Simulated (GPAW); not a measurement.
# Magnetic state of CrSBr monolayer from several starts, part 2 of 2

Does CrSBr monolayer prefer parallel or opposed moments, or none?

GPAW 26.7.0; revPBE; plane waves with GPAW's PAW setups, scalar-relativistic.

So far. Step 2 (Run 1 (ferro ++)): After 16 cycles the largest moment stands at 2.81 μB. Step 3 (Run 2 (antiferro +-)): It lies 57.3 meV a seeded atom over the first start, and its largest moment is 2.73 μB against 2.81 μB.

## (4) Start 3: no spin polarisation

This run holds no moments, which gives a state to set the others against.

Contents of nospin.py:

```python
import json
import numpy as np
from ase import Atoms
from ase.parallel import paropen, parprint
from gpaw import GPAW

atoms = Atoms(['Cr', 'S', 'S', 'Br', 'Cr', 'Br'],
    cell=[[3.540456, 0.0, 0.0],
         [0.0, 4.755472, 0.0],
         [0.0, 0.0, 20.607928]],
    scaled_positions=[[0.5, 0.0, 0.45061],
         [0.5, 0.5, 0.471284],
         [0.0, 0.0, 0.528716],
         [0.0, 0.0, 0.363938],
         [0.0, 0.5, 0.54939],
         [0.5, 0.5, 0.636062]],
    pbc=True)
atoms.calc = GPAW(mode={'name': 'pw', 'ecut': 550},
    xc='revPBE',
    kpts={'size': (6, 6, 1), 'gamma': True},
    occupations={'name': 'fermi-dirac', 'width': 0.05},
    convergence={'density': 1e-05, 'energy': 1e-05},
    maxiter=200,
    symmetry={'tolerance': 1e-4},
    txt='nospin.txt')
e = atoms.get_potential_energy(force_consistent=True)
res = {'free_energy': e, 'energy_sigma0': atoms.get_potential_energy(), 'fermi_energy': atoms.calc.get_fermi_level()}
parprint(f'free energy: {e:.6f} eV')
atoms.calc.write('nospin.gpw')
with paropen('results.json', 'w') as f:
    json.dump(res, f)
```

Run with:

```
$ OMP_NUM_THREADS=1 mpirun -n 2 gpaw python nospin.py > nospin.log
```

Numbers of over 12 decimals in the logs are rounded to 6 here.

What it wrote:

```text
free energy: -30.203860 eV

--- nospin.txt ---
Input parameters:
  mode=PW(ecut=550),
  convergence={'density': 1e-05, 'energy': 1e-05},
  kpts=MonkhorstPack(size=(6, 6, 1), gamma=True),
  maxiter=200,
  occupations=Occupations(name='fermi-dirac', width=0.05),
  symmetry=Symmetry(tolerance=0.0001),
  xc=XC(name='revPBE')

Diagonalizing LCAO Hamiltonian
Converting LCAO to pw mode
    .--------.
   /|        |
[...]
|          0 |       -16.842 |     2.000 |
|        ... |               |           |
|         12 |        -3.950 |     2.000 |
|         13 |        -3.515 |     2.000 |
|         14 |        -2.580 |     2.000 |
|         15 |        -2.576 |     2.000 |
[...]
|         23 |        -0.637 |     0.000 |
|         24 |         0.424 |     0.000 |
|         25 |         0.457 |     0.000 |
|         26 |         2.837 |     0.000 |

No gap
No difference between direct/indirect transitions

[key lines of the parts left out:]
Free energy:     -30.203860
Converged in 18 steps
dipole moment: (-34.090490, -45.789679, 0.000193)  # |e|*Ang
Fermi level: -1.465
```

Run time: 65 s. Hardware: 2 MPI ranks of Intel Xeon Platinum 8559C (Emerald Rapids), shared host; peak memory 0.67 GiB.

Read from the output:

```
final state : non-magnetic (no spin polarisation)
```

It lies 1530 meV a seeded atom over the first start.

## (5) Another try

A slip in the input shows what the program catches and what it lets pass.

Contents of run.py:

```python
import json
import numpy as np
from ase import Atoms
from ase.parallel import paropen, parprint
from gpaw import GPAW

atoms = Atoms(['Cr', 'S', 'S', 'Br', 'Cr', 'Br'],
    cell=[[3.540456, 0.0, 0.0],
         [0.0, 4.755472, 0.0],
         [0.0, 0.0, 20.607928]],
    scaled_positions=[[0.5, 0.0, 0.45061],
         [0.5, 0.5, 0.471284],
         [0.0, 0.0, 0.528716],
         [0.0, 0.0, 0.363938],
         [0.0, 0.5, 0.54939],
         [0.5, 0.5, 0.636062]],
    pbc=True,
    magmoms=[3.0, 0.0, 0.0, 0.0, 3.0, 0.0])
atoms.calc = GPAW(mode={'name': 'pw', 'ecut': 550},
    xc='revPBE',
    kpts={'size': (6, 6, 1), 'gamma': True},
    occupations={'name': 'fermi-dirac', 'width': 0.05},
    convergence={'density': 1e-05, 'energy': 1e-05},
    maxiter=100,
    mixer={'name': 'pulay', 'beta': 0.002, 'nmaxold': 1, 'weight': 100},
    symmetry={'tolerance': 1e-4},
    txt='run.txt')
e = atoms.get_potential_energy(force_consistent=True)
res = {'free_energy': e, 'energy_sigma0': atoms.get_potential_energy(), 'fermi_energy': atoms.calc.get_fermi_level()}
res['moments'] = atoms.get_magnetic_moments().tolist()
res['total'] = atoms.get_magnetic_moment()
parprint('site moments (muB):', np.round(res['moments'], 3))
parprint(f"total moment: {res['total']:.3f} muB")
parprint(f'free energy: {e:.6f} eV')
atoms.calc.write('run.gpw')
with paropen('results.json', 'w') as f:
    json.dump(res, f)
```

Run with:

```
$ OMP_NUM_THREADS=1 mpirun -n 2 gpaw python run.py > run.log
```

What it wrote:

```text
Input parameters:
  mode=PW(ecut=550),
  convergence={'density': 1e-05, 'energy': 1e-05},
  kpts=MonkhorstPack(size=(6, 6, 1), gamma=True),
  maxiter=100,
  mixer=Pulay(name='pulay', nmaxold=1, beta=0.002, weight=100, sigma=0.015, g_ss=None),
  occupations=Occupations(name='fermi-dirac', width=0.05),
  symmetry=Symmetry(tolerance=0.0001),
  xc=XC(name='revPBE')

Diagonalizing LCAO Hamiltonian
Converting LCAO to pw mode
    .--------.
   /|        |
  / |        |
 *  |        |
 |  |        |
 |  |        |
 |  |        |
 |  |        |
 |  |        |
[...]
|  |  Br    |
[...]
| Cr        |
[...]
S  |  S     |
[...]
|  |Cr      |
[...]
Br |        |
[...]
|  |        |
 |  |        |
 |  |        |
 |  |        |
 |  .--------.
 | /        /
 |/        /
 *--------*

Atoms  # Å, Bohr magnetons
|   | symbol |        x |        y |         z |    initial magnetic moments |
|---|--------|----------|----------|-----------|-----------------------------|
| 0 |     Cr | 1.770228 | 0.000000 |  9.286138 | ( 0.0000,  0.0000,  3.0000) |
| 1 |      S | 1.770228 | 2.377736 |  9.712187 | ( 0.0000,  0.0000,  0.0000) |
| 2 |      S | 0.000000 | 0.000000 | 10.895741 | ( 0.0000,  0.0000,  0.0000) |
| 3 |     Br | 0.000000 | 0.000000 |  7.500008 | ( 0.0000,  0.0000,  0.0000) |
| 4 |     Cr | 0.000000 | 2.377736 | 11.321790 | ( 0.0000,  0.0000,  3.0000) |
| 5 |     Br | 1.770228 | 2.377736 | 13.107920 | ( 0.0000,  0.0000,  0.0000) |

Number of symmetries: 4

BZ-sampling:
  Number of BZ points: 36
  Number of IBZ points: 16

  Monkhorst-Pack size: [6, 6, 1]
  Monkhorst-Pack shift: [0.083333, 0.083333, 0.0]

Plane wave coefficients: 10198
Cutoff: 550.0 eV

Spin-components: 2 (collinear spins)
Bands:           31
Projectors:      32
Spin-degeneracy: 1
Datatype:        complex128

Parallelization:
  kpt:    2
  domain: 1
  band:   1

Density:
  Valence electrons: 38.0
  Components: 2
  Grid points: [ 20  27 112]
  Charge: 0.0  # |e|

Potential:
  Grid points: [ 20  27 112]

[... setups left out ...]
Reference energy: -220706.707424  # eV

convergence criteria:
- Maximum integral of absolute [dens]ity change: 1e-05 electrons / valence electron
- Maximum [total energy] change in last 3 cyles: 1e-05 eV / valence electron
- Maximum integral of absolute [eigenst]ate change: 4e-08 eV^2 / valence electron
maximum number of iterations: 100

SCF iterations
|iter     |      energy | eigst |  dens |  magmom |
|---------|-------------|-------|-------|---------|
|iter:   1|       0s |  -33.202457 | +0.05 |       |  +5.9638|
|iter:   2|       5s |  -33.247915 | -1.54 | -0.79 |  +5.9639|
|iter:   3|      10s |  -33.224891 | -2.60 | -0.79 |  +5.9640|
|iter:   4|      15s |  -33.198041 | -3.38 | -0.79 |  +5.9641|
|iter:   5|      20s |  -33.171697 | -4.04 | -0.80 |  +5.9641|
|iter:   6|      24s |  -33.146434 | -4.56 | -0.80 |  +5.9642|
[...]
[... 27 iterations left out ...]
[...]
|iter:  44|     212s |  -32.709518 | -5.76 | -0.89 |  +5.9668|
|iter:  45|     217s |  -32.705473 | -5.77 | -0.90 |  +5.9669|
|iter:  46|     222s |  -32.701629 | -5.79 | -0.90 |  +5.9669|
|iter:  47|     227s |  -32.697978 | -5.80 | -0.90 |  +5.9670|
```

Elapsed: 4 min, on 2 MPI ranks; peak memory 0.8 GiB.

The run was cut off at its time limit.

The fault put into the input: mixing far too weak.

Each cycle moves so little that the limit comes first; a larger step or a mixer with history is the cure.

## (6) Energies of the orders

These are free energies at a smearing of 0.05 eV, so its entropy term is in the differences. They are divided by the number of seeded atoms, so that cells of unlike size compare.

Orders:

```tsv
start	final state	typed order kept	energy over the lowest (meV a seeded atom)	largest site moment (μB)	net moment (μB a primitive cell)	mesh matched	CPU time (s)
ferro ++	ferromagnetic	yes	0	2.807	6	yes	251
antiferro +-	antiferromagnetic	yes	57.3	2.727	0	yes	210.3
no spin polarisation	non-magnetic	-	1530	0	0	yes	129.2
```

## (7) Results

| Property | Result |
| --- | --- |
| lowest state found | ferromagnetic (typed ferro ++) |
| largest site moment | 2.81 μB |
| next state | antiferromagnetic, 57.3 meV a seeded atom higher |
| energy gained by spin polarisation | 1530 meV a seeded atom |

The lowest state found is ferromagnetic, reached from the start ferro ++, with moments up to 2.81 μB. The next state costs 57 meV a seeded atom. This is the lowest of 3 finished starts, no proof of the ground state. A measured saturation moment is set beside the cell's net spin moment, without the orbital part, divided by the number of magnetic atoms.

Comparison with the measured values:

```
        quantity  measured         revPBE
moment (Cr) (μB)      2.75  3.00 (+9.1 %)
```

Measured values from arxiv:2203.09582 (2022).

How well it matches: The moment is off by +9.1 %. No cell relaxation is part of this session.

[Logs and program files are shortened in this print: banners, set-up blocks, solver, clock and traceback lines can be left out without a mark of their own.]

[Logs are printed without paths, hosts, clocks, repeated set-up lines and the standing remarks that a program may print on its own settings, such as how far it seeks lower states.]

[Hosts, paths, dates, database ids (printed as entryN), source tags and the programs' standing remarks are cut or masked in the printed files.]

[Where a cell is said to come from a database of computed structures, the database is the Materials Project.]
